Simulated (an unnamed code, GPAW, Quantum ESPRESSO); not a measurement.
**AlP: valence-band photoemission**

Wanted: projected DOS of AlP, weighted into photoemission and X-ray emission spectra, at several levels of theory.

Method: DFT, PBE, plane-wave PAW, default files, scalar-relativistic, in the first sound run; inputs show where later runs differ, in the unnamed code, Quantum ESPRESSO 7.5 and GPAW 26.7.0.

Report form: the programs' logs are mostly left out.

The database entry behind the starting cell differs from later determinations by our own check (0.1 to 0.3 % short, probably kX units), so it need not match the best structure at ambient conditions.

## (1) The starting structure

It takes space group F-43m (No. 216, cubic). Conventional cell: a = 5.451 Å, b = 5.451 Å, c = 5.451 Å, α = 90.00°, β = 90.00°, γ = 90.00°. Nearest to P lie 4 Al at 2.36 Å. Nearest to Al lie 4 P at 2.36 Å. Farther neighbours are not listed.

## (2) The base run

First the ground state, then the DOS by atom and shell, which the cross sections turn into spectra. The DOS is taken on a denser mesh than the density.

input.yaml

```yaml
crystal:
  lattice:
    - [0.0, 2.7255, 2.7255]
    - [2.7255, 0.0, 2.7255]
    - [2.7255, 2.7255, 0.0]
  atoms:
    - { symbol: P, position: [0.75, 0.75, 0.75] }
    - { symbol: Al, position: [0.0, 0.0, 0.0] }
kpoints:
  mp_grid: { grid: [10, 10, 10] }
  band_path:
    path:
      - [[0.0, 0.0, 0.0], [-0.5, -0.5, 0.0], [-0.375, -0.375, 0.25]]
      - [[-0.375, 0.0, 0.375], [0.0, 0.0, 0.0], [0.0, 0.0, 0.5], [-0.5, -0.25, 0.25], [-0.5, -0.5, 0.0]]
    npoints: 15
scf:
  occupations: { method: fermi_dirac, width: 0.02 }
  n_extra_bands: 8
hamiltonian:
  xc: pbe
  pseudopotentials: { kind: paw }
output:
  forces: true
  stress: true
  dos:
    projected: true
    de: 0.05
    e_range: [-30, 12]
    nscf_kmesh: { grid: [16, 16, 16] }
  fatbands: true
```

On the command line:

```console
dft run input.yaml --threads 4 --pin off --max-ram 8192MiB --backend cpu --events-out ev --progress --plain --runs-dir out
```

The job ended after 2.3 s (4 threads of INTEL XEON PLATINUM 8581C at 2.10GHz (Emerald Rapids), shared host; peak memory 0.39 GiB; 5.6 s of CPU time).

This step gave:

- free energy: -1294.4335 eV
- Fermi energy: 5.879 eV
- symmetry operations: 24
- pressure: 2.738 GPa
- gap on the k-mesh: 1.572 eV
- zero of energy: valence-band maximum
- share of occupied states in no projected shell: 0.0075 of the occupied states in the window
- gap on the path: 1.572 eV
- least direct gap on the path: 3.350 eV
- valence top on path: 0 eV

The electronic bands at the labelled points (eV, zero at the valence-band maximum; v1 is the highest filled band, c1 the lowest empty one):

| point | v4 | v3 | v2 | v1 | c1 | c2 | c3 | c4 |
| --- | --- | --- | --- | --- | --- | --- | --- | --- |
| Γ | -11.53 | 0.00 | 0.00 | 0.00 | 3.35 | 4.57 | 4.57 | 4.57 |
| 0.47 of the way | -10.75 | -2.65 | -1.19 | -1.19 | 3.01 | 4.29 | 6.83 | 6.83 |
| X | -9.17 | -5.32 | -2.11 | -2.11 | 1.57 | 2.47 | 11.11 | 11.11 |
| 0.53 of the way | -9.16 | -5.22 | -2.75 | -2.00 | 1.98 | 3.31 | 9.88 | 10.22 |
| U | -9.20 | -5.03 | -3.43 | -1.74 | 2.43 | 5.12 | 8.47 | 8.76 |
| jump to K | -9.20 | -5.03 | -3.43 | -1.74 | 2.43 | 5.12 | 8.47 | 8.76 |
| 0.53 of the way | -10.67 | -3.21 | -1.76 | -0.35 | 4.36 | 5.14 | 5.40 | 6.19 |
| Γ | -11.53 | 0.00 | 0.00 | 0.00 | 3.35 | 4.57 | 4.57 | 4.57 |
| 0.53 of the way | -10.78 | -3.43 | -0.48 | -0.48 | 3.29 | 5.15 | 5.15 | 7.21 |
| L | -9.84 | -5.54 | -0.76 | -0.76 | 2.84 | 4.82 | 4.82 | 8.29 |
| 0.47 of the way | -9.56 | -5.22 | -2.46 | -1.40 | 3.93 | 4.48 | 6.66 | 7.86 |
| W | -9.12 | -4.93 | -3.19 | -2.82 | 4.32 | 5.96 | 6.14 | 6.40 |
| 0.47 of the way | -9.14 | -5.13 | -2.71 | -2.55 | 2.78 | 3.73 | 8.46 | 8.83 |
| X | -9.17 | -5.32 | -2.11 | -2.11 | 1.57 | 2.47 | 11.11 | 11.11 |

Of the projections kept (P s, P p, Al s, Al p, not projected), the largest for each band there; the rest of the weight can lie on other orbitals:

| point | v4 | v3 | v2 | v1 | c1 | c2 | c3 | c4 |
| --- | --- | --- | --- | --- | --- | --- | --- | --- |
| Γ | P s 0.53 | P p 0.91 | P p 0.91 | P p 0.91 | Al s 0.52 | Al p 0.87 | Al p 0.87 | Al p 0.87 |
| X | P s 0.69 | P p 0.63 | P p 0.68 | P p 0.68 | Al p 0.62 | Al s 0.42 | Al p 0.64 | Al p 0.64 |
| U | P s 0.68 | P p 0.58 | P p 0.60 | P p 0.71 | Al p 0.44 | not projected 0.42 | Al p 0.52 | not projected 0.63 |
| K | P s 0.68 | P p 0.58 | P p 0.60 | P p 0.71 | Al p 0.44 | not projected 0.42 | Al p 0.52 | not projected 0.63 |
| Γ | P s 0.53 | P p 0.91 | P p 0.91 | P p 0.91 | Al s 0.52 | Al p 0.87 | Al p 0.87 | Al p 0.87 |
| L | P s 0.61 | P p 0.55 | P p 0.80 | P p 0.80 | Al s 0.37 | Al p 0.62 | Al p 0.62 | not projected 0.62 |

The DOS has structure finer than the step of the table below, so its rows give means over 1 eV, whole bins alone (the curve runs from -13.0 to 11.5 eV). Peaks (eV: height): total -5.0: 3.30, -2.0: 1.77, 3.8: 1.88, 4.9: 2.61; P 3p -5.0: 1.85, -0.9: 1.25, 3.9: 0.368, 4.9: 0.380; Al 3p -9.2: 0.517, -2.1: 0.493, 3.8: 0.641, 4.9: 1.22; P 3s -9.2: 1.15, 3.5: 0.226; Al 3s -9.8: 0.172, -5.0: 1.11, 3.5: 0.391, 4.9: 0.247.

The DOS by E, zero at the valence-band maximum; means over each step; values in states/eV/cell:

| E (eV) | total | P 3p | Al 3p | P 3s | Al 3s |
| --- | --- | --- | --- | --- | --- |
| -12 | 0.00277 | 1.6e-5 | 1.1e-4 | 0.00144 | 0.00120 |
| -11 | 0.337 | 0.00962 | 0.0690 | 0.168 | 0.0898 |
| -10 | 1.06 | 0.0269 | 0.285 | 0.609 | 0.133 |
| -9 | 0.602 | 0.00533 | 0.179 | 0.395 | 0.0207 |
| -8 | 0 | 0 | 0 | 0 | 0 |
| -7 | 0 | 0 | 0 | 0 | 0 |
| -6 | 0.00662 | 0.00364 | 0.00141 | 6.3e-5 | 0.00147 |
| -5 | 1.26 | 0.706 | 0.132 | 0.0424 | 0.374 |
| -4 | 0.427 | 0.243 | 0.0492 | 0.0465 | 0.0844 |
| -3 | 1.04 | 0.653 | 0.284 | 0.0349 | 0.0637 |
| -2 | 1.58 | 1.06 | 0.426 | 0.0248 | 0.0535 |
| -1 | 1.45 | 1.10 | 0.302 | 0.00989 | 0.0202 |
| 0 | 0.234 | 0.199 | 0.0290 | 7.9e-4 | 0.00131 |
| 1 | 0 | 0 | 0 | 0 | 0 |
| 2 | 0.181 | 0.0140 | 0.0955 | 0.0336 | 0.0121 |
| 3 | 0.929 | 0.140 | 0.344 | 0.111 | 0.168 |
| 4 | 1.30 | 0.248 | 0.414 | 0.116 | 0.267 |
| 5 | 1.75 | 0.268 | 0.779 | 0.0990 | 0.166 |
| 6 | 1.38 | 0.236 | 0.559 | 0.0605 | 0.104 |
| 7 | 1.13 | 0.193 | 0.389 | 0.0532 | 0.0923 |
| 8 | 1.34 | 0.182 | 0.299 | 0.0363 | 0.0935 |
| 9 | 1.12 | 0.121 | 0.239 | 0.0280 | 0.0466 |
| 10 | 1.19 | 0.117 | 0.235 | 0.0262 | 0.0439 |
| 11 | 1.32 | 0.0759 | 0.156 | 0.0183 | 0.0323 |

This run's widths, added to any smearing of the DOS itself: Gaussian 0.2 eV, Lorentzian 0.05 eV plus 0.08 an eV of depth. Intensity against binding energy, zero at the valence-band maximum; values in % of the maximum within 13 eV:

| binding energy (eV) | 21.2 eV | 100 eV | 150 eV | 1486.7 eV | 8047.8 eV |
| --- | --- | --- | --- | --- | --- |
| -1.0 | 1.38 | 1.51 | 1.52 | 0.840 | 0.486 |
| -0.5 | 2.25 | 2.39 | 2.41 | 1.19 | 0.607 |
| 0.0 | 12.5 | 12.0 | 12.1 | 4.48 | 1.24 |
| 0.5 | 58.9 | 56.9 | 57.2 | 19.9 | 4.46 |
| 1.0 | 99.8 | 98.8 | 99.1 | 34.7 | 8.28 |
| 1.5 | 97.9 | 99.6 | 99.7 | 36.8 | 10.7 |
| 2.0 | 93.0 | 96.9 | 96.8 | 37.8 | 12.9 |
| 2.5 | 67.2 | 71.6 | 71.5 | 31.4 | 13.5 |
| 3.0 | 57.8 | 62.3 | 62.3 | 29.3 | 13.9 |
| 3.5 | 35.3 | 38.8 | 39.0 | 22.2 | 13.1 |
| 4.0 | 29.1 | 32.5 | 32.9 | 23.5 | 16.3 |
| 4.5 | 45.7 | 49.8 | 50.3 | 36.5 | 25.2 |
| 5.0 | 73.3 | 77.0 | 77.8 | 55.0 | 36.6 |
| 5.5 | 23.7 | 25.4 | 25.7 | 18.0 | 12.0 |
| 6.0 | 6.76 | 7.97 | 8.06 | 6.56 | 4.92 |
| 6.5 | 3.47 | 4.82 | 4.89 | 4.85 | 4.07 |
| 7.0 | 2.42 | 4.20 | 4.28 | 5.09 | 4.62 |
| 7.5 | 2.12 | 4.73 | 4.84 | 6.64 | 6.32 |
| 8.0 | 2.36 | 6.75 | 6.92 | 10.4 | 10.2 |
| 8.5 | 3.64 | 12.7 | 13.1 | 20.9 | 20.8 |
| 9.0 | 8.41 | 33.4 | 34.4 | 56.4 | 56.5 |
| 9.5 | 15.0 | 58.5 | 60.2 | 99.0 | 99.0 |
| 10.0 | 14.1 | 50.4 | 51.8 | 84.5 | 84.1 |
| 10.5 | 10.1 | 33.8 | 34.7 | 56.3 | 55.8 |
| 11.0 | 6.25 | 21.2 | 21.8 | 35.5 | 35.0 |
| 11.5 | - | 11.3 | 11.6 | 19.0 | 18.7 |
| 12.0 | - | 5.63 | 5.78 | 9.32 | 9.18 |
| 12.5 | - | 3.33 | 3.42 | 5.43 | 5.34 |

Maxima picked by a test of local sharpness, so broad peaks and shoulders can be missing; peaks within 0.45 eV of a curve's cut are left out. Valence peaks, by row:

| photon energy (eV) | binding energy (eV) | height (% of the maximum within 13 eV) | main shell | its share (%) |
| --- | --- | --- | --- | --- |
| 21.2 | 9.656 | 15.52 | P 3s | 61.76 |
| 21.2 | 4.956 | 75.18 | P 3p | 79.36 |
| 21.2 | 1.006 | 100 | P 3p | 97.53 |
| 100 | 9.606 | 59.21 | P 3s | 78.36 |
| 100 | 4.956 | 79.03 | P 3p | 67.39 |
| 100 | 1.706 | 100 | P 3p | 83.33 |
| 150 | 9.606 | 60.89 | P 3s | 80.19 |
| 150 | 4.956 | 79.83 | P 3p | 67.72 |
| 150 | 1.706 | 100 | P 3p | 84.57 |
| 1487 | 9.556 | 100 | P 3s | 91.87 |
| 1487 | 4.956 | 56.69 | Al 3s | 53.17 |
| 1487 | 1.906 | 38.16 | P 3p | 70.61 |
| 8048 | 9.556 | 100 | P 3s | 94.27 |
| 8048 | 4.906 | 37.86 | Al 3s | 69.79 |

The intensity has structure finer than the step of the table below, so its rows give means over 1 eV, whole bins alone (the curve runs from -13.0 to 1.42 eV). Peaks (eV: height): P K-beta -1.5: 100.0; P L2,3 -9.6: 99.8; Al K-beta -9.7: 53.1, -1.8: 99.9; Al L2,3 -10.1: 31.7, -4.9: 99.7.

Shapes are the site's partial DOS without matrix elements, which overweights lines from ligand s bands. Table of intensity by emission energy less the core level's binding energy, zero at the valence-band maximum; means over each step; values in % of the unpolarised maximum:

| emission energy less the core level's binding energy (eV) | P K-beta | P L2,3 | Al K-beta | Al L2,3 |
| --- | --- | --- | --- | --- |
| -12 | 0.934 | 11.4 | 8.59 | 7.51 |
| -11 | 1.67 | 38.4 | 24.2 | 22.6 |
| -10 | 2.41 | 86.0 | 47.8 | 29.9 |
| -9 | 2.33 | 65.3 | 37.8 | 14.0 |
| -8 | 2.69 | 14.4 | 12.8 | 4.15 |
| -7 | 4.95 | 4.83 | 6.98 | 3.96 |
| -6 | 16.0 | 3.51 | 11.4 | 19.7 |
| -5 | 42.1 | 8.29 | 25.7 | 85.1 |
| -4 | 42.4 | 9.78 | 32.6 | 43.3 |
| -3 | 61.7 | 7.72 | 67.0 | 23.9 |
| -2 | 91.2 | 5.62 | 96.0 | 19.1 |
| -1 | 88.9 | 2.75 | 74.1 | 8.63 |
| 0 | 35.3 | 0.783 | 22.2 | 1.74 |

Sums over each group's atoms; left-over states aren't shared out by site. Site centres, by row:

| group | element | shell | occupied states | centre of occupied part (eV) | centre up to the window's top (eV) |
| --- | --- | --- | --- | --- | --- |
| P1 | P | 3s | 1.332 | -9.081 | -4.698 |
| P1 | P | 3p | 4.008 | -2.533 | -0.006206 |
| Al2 | Al | 3s | 0.8439 | -5.987 | 0.3244 |
| Al2 | Al | 3p | 1.756 | -4.625 | 2.532 |

Window up to 11.5 eV. Shell moments, by row:

| element | shell | occupied states an atom | centre of occupied part (eV) | rms width of occupied part (eV) | centre up to the window's top (eV) | rms width up to the window's top (eV) |
| --- | --- | --- | --- | --- | --- | --- |
| P | 3s | 1.332 | -9.081 | 2.155 | -4.698 | 6.986 |
| P | 3p | 4.008 | -2.533 | 1.68 | -0.006206 | 4.42 |
| Al | 3s | 0.8439 | -5.987 | 2.935 | 0.3244 | 6.274 |
| Al | 3p | 1.756 | -4.625 | 3.598 | 2.532 | 5.783 |

The spectra weight each projected shell by its atomic cross section (Dirac–Hartree–Slater) and angular factor, for linear light with the analyser at 0° from the polarisation. Broadening, on top of any smearing of the DOS itself: a Gaussian of 0.2 eV and a Lorentzian of 0.05 eV plus 0.08 times the binding energy (full widths), Fermi edge at 300 K. Curves are cut 10 eV under the photon energy, above any shell that the free atom's threshold puts out of reach, or at the lower edge of the window: 11.2 eV at 21.2 eV, 13 eV at 100 eV, 13 eV at 150 eV, 13 eV at 1486.7 eV and 13 eV at 8047.8 eV. Dipole terms alone, which is rough above 3 keV; no background, satellites or final-state effects.

How the area divides among the shells (%):

| shell | 21.2 eV | 100 eV | 150 eV | 1486.7 eV | 8047.8 eV |
| --- | --- | --- | --- | --- | --- |
| P 3s | 5.9 | 22.5 | 23.4 | 56.1 | 75.6 |
| P 3p | 84.7 | 59.4 | 59.7 | 24.8 | 4.7 |
| Al 3s | 7.6 | 7.7 | 7.8 | 16.6 | 19.3 |
| Al 3p | 1.8 | 10.4 | 9.1 | 2.5 | 0.4 |

At this level the gap is 1.57 eV on the path.

## (3) With PBEsol

This step: DFT, PBEsol, plane-wave PAW, default files, scalar-relativistic (unnamed code).

The run is repeated with PBEsol on the same cell, to see how much the levels hang on the functional.

Edit input.yaml of step 2 so:

```diff
@@ -19,3 +19,3 @@
 hamiltonian:
-  xc: pbe
+  xc: pbesol
   pseudopotentials: { kind: paw }
```

Elapsed: 1.3 s, on 4 threads; peak memory 0.39 GiB.

Numbers from this step:

* free energy: -1265.7341 eV
* Fermi energy: 5.756 eV
* pressure: 0.9485 GPa
* gap on the k-mesh: 1.432 eV
* share of occupied states in no projected shell: 0.0073 of the occupied states in the window
* gap on the path: 1.432 eV
* least direct gap on the path: 3.239 eV

The electronic bands at the labelled points (eV, zero at the valence-band maximum; v1 is the highest filled band, c1 the lowest empty one):

| point | v4 | v3 | v2 | v1 | c1 | c2 | c3 | c4 |
| --- | --- | --- | --- | --- | --- | --- | --- | --- |
| Γ | -11.55 | 0.00 | 0.00 | 0.00 | 3.24 | 4.51 | 4.51 | 4.51 |
| 0.47 of the way | -10.77 | -2.67 | -1.20 | -1.20 | 2.91 | 4.18 | 6.78 | 6.78 |
| X | -9.17 | -5.35 | -2.13 | -2.13 | 1.43 | 2.37 | 11.02 | 11.02 |
| 0.53 of the way | -9.16 | -5.25 | -2.79 | -2.02 | 1.85 | 3.21 | 9.81 | 10.15 |
| U | -9.20 | -5.06 | -3.49 | -1.76 | 2.31 | 5.03 | 8.41 | 8.68 |
| jump to K | -9.20 | -5.06 | -3.49 | -1.76 | 2.31 | 5.03 | 8.41 | 8.68 |
| 0.53 of the way | -10.69 | -3.24 | -1.79 | -0.35 | 4.29 | 5.04 | 5.34 | 6.10 |
| Γ | -11.55 | 0.00 | 0.00 | 0.00 | 3.24 | 4.51 | 4.51 | 4.51 |
| 0.53 of the way | -10.80 | -3.46 | -0.48 | -0.48 | 3.20 | 5.09 | 5.09 | 7.10 |
| L | -9.84 | -5.60 | -0.77 | -0.77 | 2.75 | 4.74 | 4.74 | 8.10 |
| 0.47 of the way | -9.56 | -5.27 | -2.50 | -1.42 | 3.85 | 4.38 | 6.59 | 7.78 |
| W | -9.12 | -4.95 | -3.24 | -2.88 | 4.21 | 5.92 | 6.03 | 6.31 |
| 0.47 of the way | -9.14 | -5.16 | -2.75 | -2.59 | 2.66 | 3.64 | 8.38 | 8.77 |
| X | -9.17 | -5.35 | -2.13 | -2.13 | 1.43 | 2.37 | 11.02 | 11.02 |

Of the projections kept (P s, P p, Al s, Al p, not projected), the largest for each band there; the rest of the weight can lie on other orbitals:

| point | v4 | v3 | v2 | v1 | c1 | c2 | c3 | c4 |
| --- | --- | --- | --- | --- | --- | --- | --- | --- |
| Γ | P s 0.53 | P p 0.91 | P p 0.91 | P p 0.91 | Al s 0.52 | Al p 0.87 | Al p 0.87 | Al p 0.87 |
| X | P s 0.68 | P p 0.63 | P p 0.68 | P p 0.68 | Al p 0.61 | Al s 0.42 | Al p 0.63 | Al p 0.63 |
| U | P s 0.68 | P p 0.58 | P p 0.60 | P p 0.70 | Al p 0.44 | not projected 0.44 | Al p 0.51 | not projected 0.62 |
| K | P s 0.68 | P p 0.58 | P p 0.60 | P p 0.70 | Al p 0.44 | not projected 0.44 | Al p 0.51 | not projected 0.62 |
| Γ | P s 0.53 | P p 0.91 | P p 0.91 | P p 0.91 | Al s 0.52 | Al p 0.87 | Al p 0.87 | Al p 0.87 |
| L | P s 0.61 | P p 0.55 | P p 0.80 | P p 0.80 | Al s 0.37 | Al p 0.62 | Al p 0.62 | not projected 0.64 |

The DOS has structure finer than the step of the table below, so its rows give means over 1 eV, whole bins alone (the curve runs from -13.0 to 11.3 eV). Peaks (eV: height): total -9.2: 1.98, -5.0: 3.32, 3.7: 1.86, 4.8: 2.51; P 3p -5.0: 1.85, -0.9: 1.22, 3.8: 0.371, 4.8: 0.364; Al 3p -9.2: 0.603, 3.7: 0.638, 4.8: 1.16, 5.6: 0.730; P 3s -9.2: 1.33, 3.4: 0.221; Al 3s -9.8: 0.177, -5.0: 1.12, 3.5: 0.377, 4.8: 0.244.

Table of DOS by E, zero at the valence-band maximum; means over each step; values in states/eV/cell:

| E (eV) | total | P 3p | Al 3p | P 3s | Al 3s |
| --- | --- | --- | --- | --- | --- |
| -12 | 0.00368 | 2.3e-5 | 1.6e-4 | 0.00190 | 0.00159 |
| -11 | 0.344 | 0.0101 | 0.0715 | 0.170 | 0.0914 |
| -10 | 1.05 | 0.0273 | 0.286 | 0.603 | 0.133 |
| -9 | 0.599 | 0.00539 | 0.179 | 0.392 | 0.0205 |
| -8 | 0 | 0 | 0 | 0 | 0 |
| -7 | 0 | 0 | 0 | 0 | 0 |
| -6 | 0.0141 | 0.00768 | 0.00304 | 1.4e-4 | 0.00311 |
| -5 | 1.28 | 0.713 | 0.137 | 0.0452 | 0.376 |
| -4 | 0.420 | 0.239 | 0.0517 | 0.0467 | 0.0795 |
| -3 | 1.07 | 0.665 | 0.294 | 0.0359 | 0.0660 |
| -2 | 1.57 | 1.05 | 0.425 | 0.0251 | 0.0536 |
| -1 | 1.42 | 1.08 | 0.297 | 0.00996 | 0.0201 |
| 0 | 0.228 | 0.194 | 0.0282 | 7.9e-4 | 0.00130 |
| 1 | 9.8e-4 | 1.2e-5 | 5.9e-4 | 2.5e-4 | 8.5e-6 |
| 2 | 0.231 | 0.0203 | 0.118 | 0.0410 | 0.0172 |
| 3 | 1.05 | 0.161 | 0.378 | 0.125 | 0.193 |
| 4 | 1.21 | 0.233 | 0.385 | 0.103 | 0.238 |
| 5 | 1.77 | 0.273 | 0.790 | 0.0960 | 0.162 |
| 6 | 1.36 | 0.236 | 0.544 | 0.0615 | 0.106 |
| 7 | 1.17 | 0.196 | 0.382 | 0.0526 | 0.0946 |
| 8 | 1.28 | 0.178 | 0.285 | 0.0329 | 0.0905 |
| 9 | 1.15 | 0.125 | 0.246 | 0.0291 | 0.0473 |
| 10 | 1.22 | 0.117 | 0.234 | 0.0254 | 0.0439 |

Side by side:

| quantity | this run | base run | difference |
| --- | --- | --- | --- |
| gap on the path (eV) | 1.4319 | 1.5721 | -0.140 |
| least direct gap on the path (eV) | 3.239 | 3.3501 | -0.111 |
| gap on the k-mesh (eV) | 1.4319 | 1.5721 | -0.140 |

One result that differs is the gap on the path, 1.43 eV against 1.57 eV.

At this level the gap is 1.43 eV on the path.

## (4) Quantum ESPRESSO: self-consistent run

This step: DFT, PBE, plane waves, ultrasoft GBRV pseudopotentials, scalar-relativistic (Quantum ESPRESSO 7.5).

The main run's cell is run in Quantum ESPRESSO, with other potentials, to see which digits hang on the program.

scf.in

```
&control
  calculation = 'scf'
  prefix = 'pes'
  outdir = './tmp'
  pseudo_dir = './pp'
  tprnfor = .true.
  tstress = .true.
/
&system
  ibrav = 0
  nat = 2
  ntyp = 2
  ecutwfc = 40.0
  ecutrho = 200.0
  occupations = 'smearing'
  nbnd = 12
  smearing = 'fd'
  degauss = 0.00147
/
&electrons
  conv_thr = 2e-09
  mixing_beta = 0.5
  electron_maxstep = 120
/
ATOMIC_SPECIES
P 30.9738 p_pbe_v1.5.uspp.F.UPF
Al 26.9815 al_pbe_v1.uspp.F.UPF
CELL_PARAMETERS angstrom
 0.000000000 2.725500000 2.725500000
 2.725500000 0.000000000 2.725500000
 2.725500000 2.725500000 0.000000000
ATOMIC_POSITIONS crystal
P 0.750000000 0.750000000 0.750000000
Al 0.000000000 0.000000000 0.000000000
K_POINTS automatic
10 10 10 0 0 0
```

On the command line:

```console
OMP_NUM_THREADS=1 mpirun -n 4 pw.x -nk 4 -in scf.in > scf.out
```

This step gave:

```yaml
free_energy: -303.6399 eV
fermi_energy: 6.263 eV
pressure: 2.615 GPa
gap_on_the_k_mesh: 1.573 eV
```

At this level the gap is 1.57 eV on the k-mesh of the self-consistent run, which can miss the band edges.

## (5) Quantum ESPRESSO: denser mesh

The levels for the density of states are solved on the fixed potential, without another SCF cycle.

nscf.in, as its differences from scf.in of step 4:

```diff
@@ -1,3 +1,3 @@
 &control
-  calculation = 'scf'
+  calculation = 'nscf'
   prefix = 'pes'
@@ -5,4 +5,3 @@
   pseudo_dir = './pp'
-  tprnfor = .true.
-  tstress = .true.
+  verbosity = 'high'
 /
@@ -23,2 +22,3 @@
   electron_maxstep = 120
+  diago_full_acc = .true.
 /
@@ -35,2 +35,2 @@
 K_POINTS automatic
-10 10 10 0 0 0
+14 14 14 0 0 0
```

On the command line:

```console
OMP_NUM_THREADS=1 mpirun -n 4 pw.x -nk 4 -in nscf.in > nscf.out
```

This step gave:

```
Fermi energy : 5.522 eV
```

## (6) Projected DOS and spectra

projwfc.x splits the states by atom and shell, which the spectra need, since each shell has its own cross section.

projwfc.in

```
&projwfc
  prefix = 'pes'
  outdir = './tmp'
  filpdos = 'pes'
  ngauss = 0
  degauss = 0.00735
  DeltaE = 0.05
  Emin = -24.48
  Emax = 17.52
/
```

On the command line:

```console
OMP_NUM_THREADS=1 mpirun -n 4 projwfc.x -nk 4 -in projwfc.in > projwfc.out
```

This step gave:

```yaml
gap_from_the_dos_mesh: 1.573 eV
```

This run's widths, added to any smearing of the DOS itself: Gaussian 0.1 eV, Lorentzian 0.05 eV plus 0.05 an eV of depth. Table of intensity by binding energy, zero at the valence-band maximum; values in % of the maximum within 13 eV:

| binding energy (eV) | 21.2 eV | 100 eV | 1486.7 eV | 2150 eV | 5414.7 eV |
| --- | --- | --- | --- | --- | --- |
| -1.0 | 0.973 | 1.03 | 0.493 | 0.409 | 0.297 |
| -0.5 | 1.64 | 1.68 | 0.718 | 0.575 | 0.385 |
| 0.0 | 13.0 | 12.1 | 3.83 | 2.68 | 1.17 |
| 0.5 | 55.5 | 52.2 | 16.2 | 11.2 | 4.77 |
| 1.0 | 93.6 | 90.5 | 28.4 | 20.0 | 8.95 |
| 1.5 | 89.3 | 88.6 | 29.0 | 20.9 | 10.2 |
| 2.0 | 88.8 | 90.4 | 31.3 | 23.2 | 12.6 |
| 2.5 | 62.3 | 64.8 | 24.8 | 19.2 | 11.7 |
| 3.0 | 54.3 | 57.1 | 23.8 | 19.0 | 12.5 |
| 3.5 | 36.5 | 39.2 | 19.3 | 16.2 | 11.9 |
| 4.0 | 26.5 | 29.0 | 18.9 | 16.8 | 13.8 |
| 4.5 | 41.2 | 44.0 | 29.0 | 25.8 | 21.1 |
| 5.0 | 82.5 | 84.1 | 53.8 | 47.4 | 37.8 |
| 5.5 | 23.3 | 24.1 | 14.8 | 12.9 | 10.2 |
| 6.0 | 4.89 | 5.54 | 3.97 | 3.59 | 3.04 |
| 6.5 | 2.35 | 3.13 | 2.76 | 2.59 | 2.34 |
| 7.0 | 1.60 | 2.66 | 2.84 | 2.74 | 2.59 |
| 7.5 | 1.38 | 2.96 | 3.69 | 3.62 | 3.52 |
| 8.0 | 1.53 | 4.24 | 5.85 | 5.80 | 5.73 |
| 8.5 | 2.42 | 8.37 | 12.3 | 12.3 | 12.3 |
| 9.0 | 7.36 | 29.7 | 45.3 | 45.3 | 45.3 |
| 9.5 | 16.7 | 65.1 | 99.1 | 99.1 | 99.2 |
| 10.0 | 15.2 | 53.3 | 80.2 | 80.1 | 79.9 |
| 10.5 | 10.4 | 33.7 | 50.3 | 50.2 | 49.8 |
| 11.0 | 6.21 | 20.9 | 31.4 | 31.3 | 31.0 |
| 11.5 | - | 9.98 | 15.2 | 15.1 | 15.0 |

Spectra as before, but with a recipe of its own (widths, and in some runs the light), which changes peak heights and what is resolved: Gaussian 0.1 eV, Lorentzian 0.05 eV plus 0.05 times the binding energy, linear light, analyser at 10°, Fermi edge at 300 K; some photon energies differ too.

(Continued in part 2 of 2.)

[Logs are printed without paths, hosts, clocks, repeated set-up lines and the standing remarks that a program may print on its own settings, such as how far it seeks lower states.]

[Hosts, paths, dates, database ids (printed as entryN), source tags and the programs' standing remarks are cut or masked in the printed files.]

[Maps of the electrostatic potential energy from the unnamed code leave out the sawtooth potential of an applied field or a dipole correction, so their vacuum need not be flat; work functions include it.]

[Peak lists hold at most the 14 tallest peaks of each spectrum; further lines can be left out.]
